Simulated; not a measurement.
**Phonon transport in SrO (Fm-3m)**

Aim: the lattice thermal conductivity of SrO against temperature, and which phonons carry it.

Measurements to reproduce:
- thermal conductivity 12 W/m/K near room temperature (given in “Combining the AFLOW GIBBS and Elastic Libraries to efficiently and robustly screen thermo-mechanical properties of solids”, 2017, arXiv:1611.05714)
- thermal conductivity 12 W/m/K near room temperature (given in “Predicting the lattice thermal conductivity of solids by solving the Boltzmann transport equation: AFLOW - AAPL an automated, accurate and efficient framework”, 2017, arXiv:1611.05481)

Program: an electronic-structure code. Level of theory: DFT LDA, scalar-relativistic, plane waves, PAW; PAW set soft_1. Results are calculated unless marked as measured.

The database entry behind the starting cell differs from later determinations by our own check (about 0.5 % short), so it need not match the best structure at ambient conditions.

**1. Set-up**

It takes space group Fm-3m (No. 225, cubic). Conventional cell: a = 5.133 Å, b = 5.133 Å, c = 5.133 Å, α = 90.00°, β = 90.00°, γ = 90.00°. Nearest to Sr lie 6 O at 2.57 Å. O has 6 Sr at 2.57 Å nearest. Farther neighbours and most contacts between anions are not listed.

**2. Probe on a coarse mesh**

A cheap single point shows whether the cell is a metal or an insulator and how far it is from rest; that sets the k-mesh and the occupations of what follows.

Contents of input.yaml:

```yaml
crystal:
  lattice:
    - [0.0, 2.5663, 2.5663]
    - [2.5663, 0.0, 2.5663]
    - [2.5663, 2.5663, 0.0]
  atoms:
    - { symbol: Sr, position: [0.5, 0.5, 0.5] }
    - { symbol: O, position: [0.0, 0.0, 0.0] }
kpoints:
  mp_grid: { grid: [6, 6, 6] }
hamiltonian:
  xc: lda
  pseudopotentials: { kind: paw, paw: { folder: soft_1 }, xc_functional: pbe }
scf:
  occupations: { method: gaussian, width: 0.1 }
  lower_state_search: "off"
output:
  forces: true
  stress: true
  eigenvalues: true
```

Started as:

```console
$ dft run input.yaml --threads 18 --pin off --max-ram 92160MiB --backend cuda --events-out ev --progress --plain --runs-dir out --max-vram 78GiB
```

Numbers of over 12 decimals in the logs are rounded to 6 here.

What it wrote:

```text
Engine: dft, aarch64-unknown-linux-gnu
Pseudopotentials: kind: paw
Pseudopotential: Sr, paw, valence charge 10, recommended cutoff 420 eV (normal), soft_1/Sr.paw
Pseudopotential: O, paw, valence charge 6, recommended cutoff 420 eV (normal), soft_1/O.paw
Functional definition: SPW92
  exchange = slater_x
  correlation = pw_c
device memory: the entry about to start is reckoned to put 0.6 GiB on a device that reports 177.9 GiB free (of which the cap on the GPU budget leaves the run 78.0 GiB)
GPU FFT provider: cuFFT
GPU libraries: cuBLAS 13.8.1, cuFFT 12.4.0, cuSOLVER 12.3.2
GPU matrix products: emulated (plane waves: as basis.precision tells), large ones in fixed point in workspaces of 1.00 GiB
Crystal: 2 atoms, lattice volume = 33.803 Å³
Basis set: ecut = 420 eV, 645 PW (Γ)
Bands: 12, of which v1, the nominal top of the filled ones, is band 8 counted from 1 (7 counted from 0)
Symmetry: 48 space group operations
Space group: Fm-3m (ITA 225), of the structure as read, at distance tolerance 3.2e-5 Å
k-points: 16 of 216
Non-local potential: Sr, projectors of the file, l = 0: 3, l = 1: 2, l = 2: 2
Non-local potential: O, projectors of the file, l = 0: 2, l = 1: 2, l = 2: 1
PAW form: soft (Blöchl's): semilocal exchange-correlation on the pseudo side does not see the compensation charge
PAW frozen core: Sr, regenerated for the run's functional, and the local potential with it (the file was generated under x = pbe(κ = 0.804, μ = 0.219515), c = pbe(β = 0.066725))
PAW frozen core: O, regenerated for the run's functional, and the local potential with it (the file was generated under x = pbe(κ = 0.804, μ = 0.219515), c = pbe(β = 0.066725))
PAW one-centre angular grid: Sr, 110 points (default); XC on 64 Gauss nodes
PAW one-centre angular grid: O, 110 points (default); XC on 64 Gauss nodes
Initial density: superposition of atomic densities (chi_scale 0.1, normalization cell, long waves kept (reshape's long-wave potential 0.00 eV rms))
Initial wavefunctions: pseudopotential atomic-orbital guess
GPU buffer pool allocated for 15625 grid points (all kernels)
GPU transforms: local potential and band sums: pruned to the plane-wave sphere, on 25×25×25
Functional: x = slater, c = lda
SCF iter   1: F=—  HF=-4003.435312 eV  |F-HF|=—  |Δ(HF+E_count)|=         —  Δρ=9.94e-2  dr2=2.85e0  ethr=3.10e-3  ⟨swp⟩=8.1  Hψ=1462  notcnv=0
preconditioner: auto → none  [insulator: Δε(μ)=1.840 eV  Ē_g=15.828 eV  σ=0.100 eV  W_gap=1.00  n_scr=8 (ndim 8)  ℏωp=23.9 eV  f_vac=0.000  D(μ)=0.00/eV (n_scr^D=0)  ε∞_Penn≈3.3]
SCF iter   2: F=—  HF=-4002.817838 eV  |F-HF|=—  |Δ(HF+E_count)|=   6.17e-1  Δρ=1.50e-2  dr2=6.31e-2  ethr=3.10e-3  ⟨swp⟩=2.8  Hψ=502  notcnv=0
SCF iter   3: F=—  HF=-4002.828153 eV  |F-HF|=—  |Δ(HF+E_count)|=   1.03e-2  Δρ=6.22e-3  dr2=1.10e-2  ethr=3.94e-4  ⟨swp⟩=2.9  Hψ=329  notcnv=0
SCF iter   4: F=—  HF=-4002.832180 eV  |F-HF|=—  |Δ(HF+E_count)|=   4.03e-3  Δρ=9.36e-4  dr2=3.67e-4  ethr=6.89e-5  ⟨swp⟩=1.0  Hψ=192  notcnv=0
SCF iter   5: F=—  HF=-4002.832200 eV  |F-HF|=—  |Δ(HF+E_count)|=   1.99e-5  Δρ=1.47e-4  dr2=8.53e-6  ethr=2.30e-6  ⟨swp⟩=2.6  Hψ=312  notcnv=0
SCF iter   6: F=—  HF=-4002.832121 eV  |F-HF|=—  |Δ(HF+E_count)|=   7.90e-5  Δρ=4.60e-5  dr2=6.06e-7  ethr=5.33e-8  ⟨swp⟩=2.2  Hψ=273  notcnv=0
SCF iter   7: F=-4002.832121 eV  HF=-4002.832121 eV  |F-HF|=1.68e-8  |Δ(HF+E_count)|=   2.90e-7  Δρ=6.92e-6  dr2=2.05e-8  ethr=6.25e-10  ⟨swp⟩=7.0  Hψ=1103  notcnv=0
SCF 1 converged in 7 iterations: F = -4002.832121 eV  dr2 = 2.05e-8
  greatest PAW one-centre occupation: 0.986 electrons in one spin orbital (limit 2), on the Sr atom at site 0 (counted from 0), in its partial waves of l = 0
SCF converged after 7 iterations
Free energy (F): -4002.832121 eV
Harris-Foulkes:  -4002.832121 eV  (|F-HF|=1.68e-8)
Internal energy: -4002.832121 eV  (E = F + TS)
E sigma→0 (E₀):  -4002.832121 eV
Fermi energy:    9.180083 eV
--- Per-component energies (eV) ---
  E_band       = -61.066319
  E_kinetic    = 402.749610
  E_local      = -881.091723  (includes V_loc(G=0)·N_el)
  E_nonlocal   = 291.560215
  E_hartree    = 231.351956
  E_xc         = -245.905997
  E_vxc        = -248.600937  (∫ρ·V_xc dr)
  E_paw        = -2743.770781  (= ΣΔE_a)
  E_vpaw       = -88.389207  (= ΣTr[D̂ρ^β])
  E_aug_tail   = 0.000763  (compensation charges beyond the density's cutoff)
  E_ewald      = -1058.117221
  E_core_change = 0.391056  (= ΣΔE_core)
  E_smearing   = -0.000000  (= −TS)
  E_closure    = 0.000000  (closes the sum)
  Σ components = -4002.832121   (vs F -4002.832121, Δ=0.00e0)
--- Forces (eV/Å), atoms counted from 1 ---
  atom   1  Sr     0.00000000     0.00000000     0.00000000
  atom   2  O     -0.00000000    -0.00000000    -0.00000000
  max |Σ_I F_I| component: 3.79e-24 eV/Å
--- Stress (GPa, compression-positive) ---
       -3.811678       0.000000       0.000000
        0.000000      -3.811678      -0.000000
       -0.000000      -0.000000      -3.811678
  P = ⅓ Tr σ = -3.8117 GPa (-38.117 kbar)
--- Band table (eV; the first three rows and the last of 16) ---
  k-point 0: bands = [... 4 lower, -6.1246, 7.6029, 7.6029, 7.6029, 11.4511, 13.7820, 13.7820, 13.7820]
  k-point 1: bands = [... 4 lower, -5.6043, 6.8544, 7.2731, 7.2731, 12.6226, 13.5475, 14.3225, 14.3225]
  k-point 2: bands = [... 4 lower, -5.0535, 5.8028, 6.7089, 6.7089, 13.7279, 14.7502, 15.6463, 15.6463]
  k-point 15: bands = [... 4 lower, -5.6824, 6.7101, 7.1723, 7.2817, 12.1566, 15.1148, 16.1337, 18.7275]
```

Run time: 0.75 s. Hardware: 1 × NVIDIA GB200 with 18 threads of Arm Neoverse V2, shared host; peak memory 0.97 GiB.

A gap read on the k-mesh alone can miss the band edges.

Numbers from this step:

- pressure: -3.812 GPa
- gap on the k-mesh: 3.154 eV
- volume per atom: 16.90 Å³/atom

The start is under -3.8 GPa at this level and looks like an insulator or semiconductor on this mesh.

**3. Finding the static equilibrium**

Phonons are second derivatives about a minimum, so cell and atoms are relaxed first, inside the symmetry of the start.

input.yaml, the sections that differ from step 2:

```yaml
kpoints:
  mp_grid: { grid: [8, 8, 8] }
scf:
  occupations: { method: gaussian, width: 0.02 }
  lower_state_search: "off"
relax:
  adjacent_minimum: "off"
  f_tol: 0.005
  max_steps: 80
  cell: { stress_tol: 0.05 }
# crystal, hamiltonian, output: as in step 2
```

What it wrote:

```text
[...]
Crystal: 2 atoms, lattice volume = 33.803 Å³
Basis set: ecut = 420 eV, 645 PW (Γ)
Bands: 12, of which v1, the nominal top of the filled ones, is band 8 counted from 1 (7 counted from 0)
Symmetry: 48 space group operations
[...]
k-points: 29 of 512
[...]
SCF iter   1: F=—  HF=-4003.436444 eV  |F-HF|=—  |Δ(HF+E_count)|=         —  Δρ=9.95e-2  dr2=2.85e0  ethr=3.10e-3  ⟨swp⟩=9.3  Hψ=2776  notcnv=0
[...]
SCF iter   2: F=—  HF=-4002.818073 eV  |F-HF|=—  |Δ(HF+E_count)|=   6.18e-1  Δρ=1.51e-2  dr2=6.34e-2  ethr=3.10e-3  ⟨swp⟩=2.7  Hψ=915  notcnv=0
[...]
SCF iter   7: F=-4002.832283 eV  HF=-4002.832283 eV  |F-HF|=2.27e-8  |Δ(HF+E_count)|=   3.03e-7  Δρ=7.85e-6  dr2=2.75e-8  ethr=6.25e-10  ⟨swp⟩=6.3  Hψ=2176  notcnv=0
SCF 1 converged in 7 iterations: F = -4002.832283 eV  dr2 = 2.75e-8
[...]
relax step   1: F+E_penalty+E_count = -4002.83228254 eV  Δ(F+E_penalty+E_count) = +0.000e0 eV  max|allowed force component| = 1.304e-24 eV/Å  Δτ_max = 0.0000 Å  P = -3.812 GPa  Ω = 33.803 Å³  (7 SCF iters, dr2 threshold 1.00e-7 eV, accepted)
[...]
Crystal: 2 atoms, lattice volume = 31.205 Å³
Basis set: ecut = 420 eV, 609 PW (Γ)
[...]
iter 1 solved again at ethr=2.09e-5 eV; its pass at ethr=3.10e-3 eV (dr2=3.35e-3 eV) is discarded
[...]
SCF iter   2: F=—  HF=-4002.834876 eV  |F-HF|=—  |Δ(HF+E_count)|=   5.84e-4  Δρ=1.34e-3  dr2=3.76e-4  ethr=2.09e-5  ⟨swp⟩=2.1  Hψ=549  notcnv=0
[...]
SCF iter   6: F=-4002.834867 eV  HF=-4002.834867 eV  |F-HF|=3.64e-12  |Δ(HF+E_count)|=   1.42e-9  Δρ=4.91e-7  dr2=2.87e-11  ethr=1.36e-11  ⟨swp⟩=2.3  Hψ=1451  notcnv=0
SCF 2 converged in 6 iterations: F = -4002.834867 eV  dr2 = 2.87e-11
[...]
relax step   2: F+E_penalty+E_count = -4002.83486696 eV  Δ(F+E_penalty+E_count) = -2.584e-3 eV  max|allowed force component| = 2.251e-25 eV/Å  Δτ_max = 0.0000 Å  P = +4.768 GPa  Ω = 31.205 Å³  energy of the carried Pulay correction = +5.456e-3 eV  (6 SCF iters, dr2 threshold 2.00e-7 eV, rejected (line search))
[...]
SCF 3 converged in 6 iterations: F = -4002.850571 eV  dr2 = 3.89e-12
relax step   3: F+E_penalty+E_count = -4002.85057104 eV  Δ(F+E_penalty+E_count) = -1.829e-2 eV  max|allowed force component| = 2.726e-27 eV/Å  Δτ_max = 0.0000 Å  P = -0.276 GPa  Ω = 32.597 Å³  energy of the carried Pulay correction = +2.479e-3 eV  (6 SCF iters, accepted)
[...]
relax step   4: F+E_penalty+E_count = -4002.85083355 eV  Δ(F+E_penalty+E_count) = -2.625e-4 eV  max|allowed force component| = 3.533e-25 eV/Å  Δτ_max = 0.0000 Å  P = +0.018 GPa  Ω = 32.507 Å³  energy of the carried Pulay correction = +2.669e-3 eV  (6 SCF iters, dr2 threshold 1.90e-7 eV, accepted)
[...]
relax step   5: F+E_penalty+E_count = -4002.84856541 eV  Δ(F+E_penalty+E_count) = +2.268e-3 eV  max|allowed force component| = 1.073e-27 eV/Å  Δτ_max = 0.0000 Å  P = -0.094 GPa  Ω = 32.507 Å³  stress off target by 9.42e-2 GPa  SCF on the basis re-selected at this cell (its energy is not comparable with the rows above)  (6 SCF iters)
[...]
relax step   6: F+E_penalty+E_count = -4002.84863402 eV  Δ(F+E_penalty+E_count) = -6.860e-5 eV  max|allowed force component| = 7.916e-26 eV/Å  Δτ_max = 0.0000 Å  P = -0.002 GPa  Ω = 32.479 Å³  energy of the carried Pulay correction = +6.011e-5 eV  (7 SCF iters, dr2 threshold 2.22e-8 eV, accepted)
[...]
SCF iter   1: F=—  HF=-4002.848646 eV  |F-HF|=—  |Δ(HF+E_count)|=         —  Δρ=6.78e-7  dr2=1.43e-10  ethr=1.07e-7  ⟨swp⟩=4.2  Hψ=4081  notcnv=0
eigensolver tolerance schedule: the retry pair's looser diagonalisation over-reported the residual by 119545.24 of it (diagonalisation noise at an unbounded share of the residual, at the tolerance the schedule requests for it); recorded, not acted on — ethr = c·dr2/N_el stays at c = 1.0e-1
SCF iter   2: F=—  HF=-4002.848634 eV  |F-HF|=—  |Δ(HF+E_count)|=   1.21e-5  Δρ=5.50e-7  dr2=1.09e-10  ethr=1.00e-12  ⟨swp⟩=4.2  Hψ=1017  notcnv=0
[...]
SCF iter   8: F=-4002.848634 eV  HF=-4002.848634 eV  |F-HF|=4.55e-12  |Δ(HF+E_count)|=  9.09e-13  Δρ=2.68e-8  dr2=2.21e-13  ethr=1.00e-12  ⟨swp⟩=4.6  Hψ=1655  notcnv=0
SCF 7 converged in 8 iterations: F = -4002.848634 eV  dr2 = 2.21e-13
relax step   7: F+E_penalty+E_count = -4002.84863402 eV  Δ(F+E_penalty+E_count) = +4.093e-12 eV  max|allowed force component| = 6.153e-29 eV/Å  Δτ_max = 0.0000 Å  P = -0.003 GPa  Ω = 32.479 Å³  stress off target by 3.46e-3 GPa  SCF on the basis re-selected at this cell (its energy is not comparable with the rows above)  (8 SCF iters)
basis re-selected at this cell: Δ(F+E_penalty+E_count) = +4.093e-12 eV, ΔP = -0.001 GPa vs the last step (what re-selecting the basis moved, of the pressure what is left beyond the Pulay correction that the steps carried, after the strain that the cell walked since its last selection, with what the two solves' SCF thresholds leave and, on support functions, any second-order correction that the steps lacked; it is no  [...]
SCF converged after 8 iterations
Free energy (F): -4002.848634 eV
[...]
Internal energy: -4002.848634 eV  (E = F + TS)
E sigma→0 (E₀):  -4002.848634 eV
Fermi energy:    9.617692 eV
[...]
--- Stress (GPa, compression-positive) ---
       -0.003464      -0.000000      -0.000000
       -0.000000      -0.003464      -0.000000
        0.000000      -0.000000      -0.003464
  P = ⅓ Tr σ = -0.0035 GPa (-0.035 kbar)
--- Band table (eV; the first three rows and the last of 29) ---
  k-point 0: bands = [... 4 lower, -5.4913, 8.0558, 8.0558, 8.0558, 12.1970, 14.3207, 14.3207, 14.3207]
  k-point 1: bands = [... 4 lower, -5.1496, 7.5756, 7.8423, 7.8423, 12.9221, 14.1431, 14.6439, 14.6439]
  k-point 2: bands = [... 4 lower, -4.6550, 6.6998, 7.3848, 7.3848, 14.0888, 14.4847, 15.5277, 15.5277]
  k-point 28: bands = [... 4 lower, -4.8650, 6.8544, 7.6885, 7.6885, 14.1022, 14.1022, 17.0724, 19.6717]
--- Relaxed structure (5 steps of the walk, 4 accepted, 2 SCFs on fresh bases) ---
  F+E_penalty+E_count = -4002.84863402 eV   max|allowed force component| = 6.153e-29 eV/Å   (the final SCF, on the basis selected at the relaxed cell)
  cell:  # Å, volume = 32.4785 Å³
    - [0, 2.532341, 2.532341]
    - [2.532341, 0, 2.532341]
    - [2.532341, 2.532341, 0]
  atoms:
    - { symbol: Sr, position: [0.500000, 0.500000, 0.500000] }
    - { symbol: O, position: [0, 0, 0] }
```

Run time: 3.4 s. Hardware: 1 × NVIDIA GB200 with 18 threads; peak memory 0.97 GiB; 6.5 s of CPU time.

Step by step:

| step | energy less that of the first step (eV) | largest force component (eV/Å) | pressure (GPa) | volume (Å³) |
| --- | --- | --- | --- | --- |
| 1 | 0.0000 | 0.0000 | -3.81 | 33.80 |
| 2 | -0.0026 | 0.0000 | 4.77 | 31.21 |
| 3 | -0.0183 | 0.0000 | -0.28 | 32.60 |
| 4 | -0.0186 | 0.0000 | 0.02 | 32.51 |
| 5 | -0.0163 | 0.0000 | -0.09 | 32.51 |
| 6 | -0.0164 | 0.0000 | 0.00 | 32.48 |
| 7* | -0.0164 | 0.0000 | 0.00 | 32.48 |

Relaxation steps marked * repeat the geometry before them on a plane-wave basis chosen anew for their cell, so energy and pressure can jump there. The log counts 2 steps on a newly chosen plane-wave basis, not all of them marked here; energy and pressure can jump at such steps. Relaxation step 2 was tried and not accepted.

Forces are held to the 48 operations that the run works with; a distortion that breaks them can't arise in this run.

| conventional cell, symmetrised | before | after | change |
| --- | --- | --- | --- |
| a (Å) | 5.133 | 5.065 | -1.3 % |
| b (Å) | 5.133 | 5.065 | -1.3 % |
| c (Å) | 5.133 | 5.065 | -1.3 % |
| volume (Å³/atom) | 16.90 | 16.24 | -3.9 % |

The relaxed structure:

```
Sr O
1.0
     0.00000    2.53234    2.53234
     2.53234    0.00000    2.53234
     2.53234    2.53234    0.00000
Sr O
1 1
Direct
  0.50000 0.50000 0.50000
  0.00000 0.00000 0.00000
```

This step gave:

* pressure: -0.003464 GPa
* gap on the k-mesh: 3.124 eV
* volume per atom: 16.24 Å³/atom

The relaxation ends with a pressure of 0.00 GPa.

**4. Relaxing to small residual forces and stress**

The relaxation is repeated with tighter thresholds on force and stress, since phonons are sensitive to what is left; a change of mesh or smearing in the input moves the cell too.

input.yaml, the sections that differ from step 3:

```yaml
crystal:
  lattice:
    - [0.0, 2.532341022, 2.532341022]
    - [2.532341022, 0.0, 2.532341022]
    - [2.532341022, 2.532341022, 0.0]
  atoms:
    - { symbol: Sr, position: [0.5, 0.5, 0.5] }
    - { symbol: O, position: [0.0, 0.0, 0.0] }
scf:
  occupations: { method: fixed }
  lower_state_search: "off"
relax:
  adjacent_minimum: "off"
  f_tol: 0.001
  max_steps: 60
  cell: { stress_tol: 0.01 }
# kpoints, hamiltonian, output: as in step 3
```

What it wrote:

```text
[...]
GPU FFT provider: cuFFT
GPU libraries: cuBLAS 13.8.1, cuFFT 12.4.0, cuSOLVER 12.3.2
[...]
Crystal: 2 atoms, lattice volume = 32.479 Å³
Basis set: ecut = 420 eV, 609 PW (Γ)
Bands: 12, of which v1, the nominal top of the filled ones, is band 8 counted from 1 (7 counted from 0)
Symmetry: 48 space group operations
[...]
k-points: 29 of 512
[...]
k-point 28: bands = [... 4 lower, -4.8650, 6.8544, 7.6885, 7.6885, 14.1022, 14.1022, 17.0724, 19.6717]
--- Relaxed structure (1 steps of the walk, 1 accepted, 1 SCFs on fresh bases) ---
[...]
cell:  # Å, volume = 32.4785 Å³
    - [0.0, 2.532341022, 2.532341022]
    - [2.532341022, 0.0, 2.532341022]
    - [2.532341022, 2.532341022, 0.0]
  atoms:
    - { symbol: Sr, position: [0.500000, 0.500000, 0.500000] }
    - { symbol: O, position: [0.0, 0.0, 0.0] }
[key lines of the parts left out:]
SCF converged after 6 iterations
Free energy (F): -4002.848634 eV
Fermi energy:    8.055801 eV
P = ⅓ Tr σ = -0.0035 GPa (-0.035 kbar)
```

Elapsed: 1.4 s, on 1 × NVIDIA GB200 with 18 threads; peak memory 1 GiB.

Little changed from the start: no atom moved by 0.005 Å and no cell edge by 0.1 %.

The residual pressure is -0.0035 GPa, small enough for phonons.

(Part 1 of 3 ends here.)

[Logs are printed without paths, hosts, clocks, repeated set-up lines and the standing remarks that a program may print on its own settings, such as how far it seeks lower states.]

[Hosts, paths, dates, database ids (printed as entryN), source tags and the programs' standing remarks are cut or masked in the printed files.]

[A step with changed settings may run another functional than the one named; its input shows which.]
